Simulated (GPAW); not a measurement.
# Ag3SI (R32): the S K absorption edge, part 3 of 3

Aim: the near-edge shape at the S K edge of Ag3SI (R32), and what the core hole does to it.

GPAW 26.7.0; X-ray absorption from dipole matrix elements to empty bands, plane-wave PAW LDA.

So far. Step 5 (Spectrum with XCH, S atom 5): The total-energy difference is 2474.54 eV. One term is added: -16.82 eV, since the hole is spin-paired here and a spin-polarised one costs that much less in the free atom (computed apart). The photon energy is then 2457.72 eV. The functional leaves an error in such absolute values: in the free atom LDA prices this hole 9.1 eV below PBE (computed apart), and PBE is itself good to a few eV. Step 7 (Spectrum with XCH, S atom 5): Against the first run the r.m.s.

**8. Spectrum with XCH, S atom 5**

A test of how far the result depends on this setting.

Changed against the first core-hole run: broadening from Gaussian full width 0.9 eV up to 4 eV, rising linearly to 3.5 eV at 25 eV to Gaussian full width 0.5 eV up to 4 eV, rising linearly to 1.5 eV at 25 eV.

The input, xas.py:

```python
import numpy as np
from ase import Atoms
from ase.parallel import parprint, paropen
from gpaw import GPAW, PW, FermiDirac, Mixer, MixerDif, setup_paths
from gpaw.test import gen
setup_paths.insert(0, '.')
gen('S', name='fch1s', xcname='LDA', corehole=(1, 0, 1), write_xml=True)
from gpaw.mpi import world
world.barrier()

atoms = Atoms('I2Ag6S2',
    cell=[[0, -4.11744044, -5.66995185],
     [3.56580802, -2.05872022, 5.66995185],
     [-3.56580802, -2.05872022, 5.66995185]],
    scaled_positions=[[0.75, 0.25, 0.25],
     [0.25, 0.75, 0.75],
     [0.328034, 0.828034, 0.25],
     [0.828034, 0.328034, 0.75],
     [0.75, 0.671966, 0.828034],
     [0.25, 0.171966, 0.328034],
     [0.171966, 0.25, 0.671966],
     [0.671966, 0.75, 0.171966],
     [0, 0, 0],
     [0.5, 0.5, 0.5]],
    pbc=True)
atoms.calc = calc = GPAW(legacy_gpaw=True, mode=PW(430, force_complex_dtype=True), xc='LDA', setups={8: 'fch1s'},
    kpts={'size': (3, 3, 3), 'gamma': True}, occupations=FermiDirac(0.1),
    charge=-1, mixer=Mixer(0.1, 5, 50), maxiter=150,
    convergence={'density': 0.0001, 'eigenstates': 1e-6}, txt='scf.txt')
energy = atoms.get_potential_energy() + calc.get_reference_energy()
ef = calc.get_fermi_level()
out = dict(energy=energy, fermi=ef, forces=atoms.get_forces().tolist())
parprint(f'all-electron energy {energy:.4f} eV, Fermi level {ef:.4f} eV')
ev = np.array([[calc.get_eigenvalues(k, s) for k in range(len(calc.get_ibz_k_points()))] for s in range(calc.get_number_of_spins())])
out['homo'], out['lumo'], out['counts'] = ev[ev < ef].max(), ev[ev > ef].min(), sorted(set((ev < ef).sum((0, 2)).tolist()))
out['filled'] = (ev[:, 0] < ef).sum(1).tolist()

from ase.units import Ha
from gpaw.xas import dipole_matrix_elements
nb = int(calc.get_number_of_electrons() / 2) + 151
top, nb = nb, nb + 8 + nb // 12
nscf = calc.fixed_density(kpts={'size': (4, 4, 4), 'gamma': True}, nbands=nb,
    convergence={'bands': top, 'eigenstates': 5e-3}, maxiter=60, txt='nscf.txt')
cell = atoms.cell.array
ops = [cell.T @ U.T @ np.linalg.inv(cell.T) for U in nscf.wfs.kd.symmetry.op_scc]
E = np.arange(-6, 34, 0.1)
fwhm = np.interp(E, [4, 25], [0.5, 1.5])
Y, X, zero, highest = 0, 0, 1e9, 1e9
for spin in range(nscf.get_number_of_spins()):
    wfs = nscf.wfs
    mine = wfs.bd.get_slice()  # this rank's bands
    A = dipole_matrix_elements(wfs.setups[8])
    eps = np.zeros((wfs.kd.nibzkpts, nb))
    d = np.zeros((3, A.shape[1], wfs.kd.nibzkpts, nb), complex)
    for kpt in wfs.kpt_u:
        if kpt.s == spin and 8 in kpt.P_ani:
            eps[kpt.k, mine] = kpt.eps_n * Ha
            d[:, :, kpt.k, mine] = (kpt.weight * wfs.nspins / 2) ** 0.5 * np.inner(A, kpt.P_ani[8])
    world.sum(eps)
    world.sum(d)
    T = np.einsum('amkn,bmkn->abkn', d, d.conj()).real
    T = sum(np.einsum('ai,ijkn,bj->abkn', R, T, R) for R in ops) / len(ops)
    empty = eps > ef
    zero, highest = min(zero, eps[empty].min()), min(highest, eps[:, top - 1].min())
    lines = [(eps, T, empty)] if spin == 0 else lines + [(eps, T, empty)]
for eps, T, empty in lines:
    f = np.einsum('aakn->akn', T).reshape(3, -1)
    x = eps.ravel() - zero
    w = np.interp(x, E, fwhm) / 2.35482
    g = np.exp(-0.5 * ((E[:, None] - x) / w) ** 2) / (w * (2 * np.pi) ** 0.5)
    Y = Y + (f * empty.ravel()) @ g.T
    X = X + (f * ~empty.ravel()) @ g.T
out.update(E=E.round(2).tolist(), xas=Y.tolist(), xes=X.tolist(), zero=zero, valid=highest - zero, nk=len(eps), nb=nb)
for i in range(0, len(E), 10):
    parprint(f'{E[i]:7.2f}', *(f'{v:10.3e}' for v in Y[:, i]))
import json
with paropen('out.json', 'w') as f:
    json.dump(out, f)
```

The run is started by

```
$ OMP_NUM_THREADS=1 mpirun -n 4 gpaw python xas.py
```

Numbers of over 12 decimals in the logs are rounded to 6 here.

The program printed:

```text
Input parameters:
  charge: -1
  convergence: {density: 0.0001,
                eigenstates: 1e-06}
  kpts: {gamma: True,
         size: (3, 3, 3)}
  maxiter: 150
  mixer: {backend: pulay,
          beta: 0.1,
          method: separate,
          nmaxold: 5,
          weight: 50}
  mode: {ecut: 430.0,
         force_complex_dtype: True,
         name: pw}
  occupations: {fixmagmom: False,
[...]
*p    :     0.277888
*d    :     0.000000
--------------------------------

Diagonalizing with gridspacing h=0.050

state   all-electron     PAW
-------------------------------
3s:      -1.141348    -1.142157
3p:      -0.722112    -0.722797
*d:                   -0.153507
*f:                   -0.016109
-------------------------------
all-electron energy -1272764.9763 eV, Fermi level 5.7035 eV
[...]
32.00  1.869e-06  1.869e-06  3.125e-06
  33.00  1.983e-06  1.983e-06  2.250e-06
[key lines of the parts left out:]
Converged after 12 iterations.
Dipole moment: (-0.000000, -0.000000, -0.000000) |e|*Ang
Free energy:    -46.733303
Fermi level: 5.70349
```

The job ended after 64 s (4 MPI ranks of AMD EPYC 9R14 (Zen 4), shared host; peak memory 0.43 GiB).

| E (eV) | first run | this run |
| --- | --- | --- |
| -2.0 | 0.00 | 0.00 |
| -1.0 | 0.00 | 0.00 |
| 0.0 | 0.29 | 0.19 |
| 1.0 | 1.75 | 1.74 |
| 2.0 | 2.16 | 2.15 |
| 3.0 | 1.99 | 1.94 |
| 4.0 | 1.19 | 1.25 |
| 5.0 | 0.58 | 0.59 |
| 6.0 | 0.83 | 0.86 |
| 7.0 | 1.03 | 1.18 |
| 8.0 | 0.91 | 0.98 |
| 9.0 | 0.79 | 0.81 |
| 10.0 | 0.81 | 0.68 |
| 11.0 | 1.07 | 1.13 |
| 12.0 | 1.04 | 1.14 |
| 13.0 | 0.77 | 0.69 |
| 14.0 | 0.64 | 0.63 |
| 15.0 | 0.61 | 0.56 |
| 16.0 | 0.66 | 0.63 |
| 17.0 | 0.76 | 0.75 |
| 18.0 | 0.84 | 0.91 |
| 19.0 | 0.87 | 0.85 |
| 20.0 | 0.86 | 0.93 |
| 21.0 | 0.82 | 0.79 |
| 22.0 | 0.80 | 0.67 |
| 23.0 | 0.83 | 0.89 |
| 24.0 | 0.86 | 0.93 |
| 25.0 | 0.87 | 0.83 |
| 26.0 | 0.91 | 0.87 |
| 27.0 | 0.99 | 0.97 |
| 28.0 | 1.05 | 1.17 |
| 29.0 | 1.08 | 1.10 |
| 30.0 | 1.04 | 1.07 |
| 31.0 | 0.97 | 1.02 |
| 32.0 | 0.89 | 0.85 |

Against the first run the r.m.s. difference is 12 %. Another feature, at 2.7 eV (2.83), becomes the highest below 16 eV; the one at 1.7 eV (2.25) is now at 1.7 eV (2.54).

The photon energy of the zero moves by +0.00 eV.

**9. With and without the hole**

Both curves are counted from their own zero, so only the shift of weight within the empty states shows.

```csv
E (eV),no hole,XCH
-2.0,0.00,0.00
-1.0,0.00,0.00
0.0,0.14,0.29
1.0,0.77,1.75
2.0,1.71,2.16
3.0,1.92,1.99
4.0,2.22,1.19
5.0,1.04,0.58
6.0,0.75,0.83
7.0,1.08,1.03
8.0,1.04,0.91
9.0,0.85,0.79
10.0,0.80,0.81
11.0,1.00,1.07
12.0,1.14,1.04
13.0,0.94,0.77
14.0,0.73,0.64
15.0,0.67,0.61
16.0,0.63,0.66
17.0,0.65,0.76
18.0,0.73,0.84
19.0,0.79,0.87
20.0,0.80,0.86
21.0,0.76,0.82
22.0,0.73,0.80
23.0,0.74,0.83
24.0,0.75,0.86
25.0,0.76,0.87
26.0,0.77,0.91
27.0,0.82,0.99
28.0,0.90,1.05
29.0,0.97,1.08
30.0,0.99,1.04
31.0,0.97,0.97
32.0,0.92,0.89
```

With each curve scaled to its own mean, the area from −2 to 6 eV with the hole is 8.3 against 8.2, and the centre of weight from −1 to 20 eV moves by -0.2 eV (first and strongest maxima below 20 eV: 4.2 eV (2.27), 7.4 eV (1.18) and 11.9 eV (1.14) without the hole, 1.7 eV (2.25), 2.6 eV (2.23) and 11.4 eV (1.11) with it); the shape changes all the same, by 34 % r.m.s.

**10. Summary of results**

```json
{
  "absorber and edge": "S K, atom 5 of the ground-state input (counted from 1)",
  "surroundings": "6 Ag at 2.56 Å (6-fold, site symmetry 32)",
  "highest intensity below 16 eV": "1.7 eV above the zero, height 2.25",
  "photon energy of the zero, with the added terms": "2457.7 eV (raw 2474.5 eV; LDA puts this hole about 9 eV below PBE, itself good to a few eV)"
}
```

The S K edge of atom 5, with 6 Ag at 2.56 Å (6-fold, site symmetry 32), has its highest intensity of the first 16 eV at 1.7 eV above the zero, near 2459 eV in photon energy (LDA puts this hole about 9 eV below PBE, itself good to a few eV), 2.2 times the mean level of the first 20 eV (Gaussian full width 0.9 eV up to 4 eV, rising linearly to 3.5 eV at 25 eV). With each curve scaled to its own mean, the area from −2 to 6 eV with the hole is 8.3 against 8.2, and the centre of weight from −1 to 20 eV moves by -0.2 eV (first and strongest maxima below 20 eV: 4.2 eV (2.27), 7.4 eV (1.18) and 11.9 eV (1.14) without the hole, 1.7 eV (2.25), 2.6 eV (2.23) and 11.4 eV (1.11) with it); the shape changes all the same, by 34 % r.m.s. Changing the supercell atoms from 10 to 5 alters the shape by 21 % r.m.s., a modest effect on the whole. Changing the broadening from Gaussian full width 0.9 eV up to 4 eV, rising linearly to 3.5 eV at 25 eV to Gaussian full width 0.5 eV up to 4 eV, rising linearly to 1.5 eV at 25 eV alters the shape by 12 % r.m.s., a modest effect on the whole. At the S K edge of atom 5 polarisation matters most near 1.4 eV, where the curves differ by 0.8 on this scale. 1 further run of this session is left out of this account as redundant. The unit cell's mesh shows no gap over 0.35 eV. That is right for a metallic compound; for a small-gap or correlated insulator it would be the fault of the functional or of the assumed magnetic order, and the hole would be screened too well. The mesh is coarse (0.27 Å⁻¹ between points), so small maxima may be mesh ripples. The structure is a computed Materials Project entry and may be a hypothetical form.

[Banner, clock and machine lines of the logs are left out without a mark of their own.]

[Logs are printed without paths, hosts, clocks, repeated set-up lines and the standing remarks that a program may print on its own settings, such as how far it seeks lower states.]

[Hosts, paths, dates, database ids (printed as entryN), source tags and the programs' standing remarks are cut or masked in the printed files.]

[Lists of maxima count a maximum above −3 eV only where it reaches 4 % of the highest in the window and stands out from its surroundings by 2 % of it (1.5 % where it reaches 55 %); shoulders and weaker maxima are passed over, and of the rest the first, up to two pre-edge ones and the few strongest are named.]
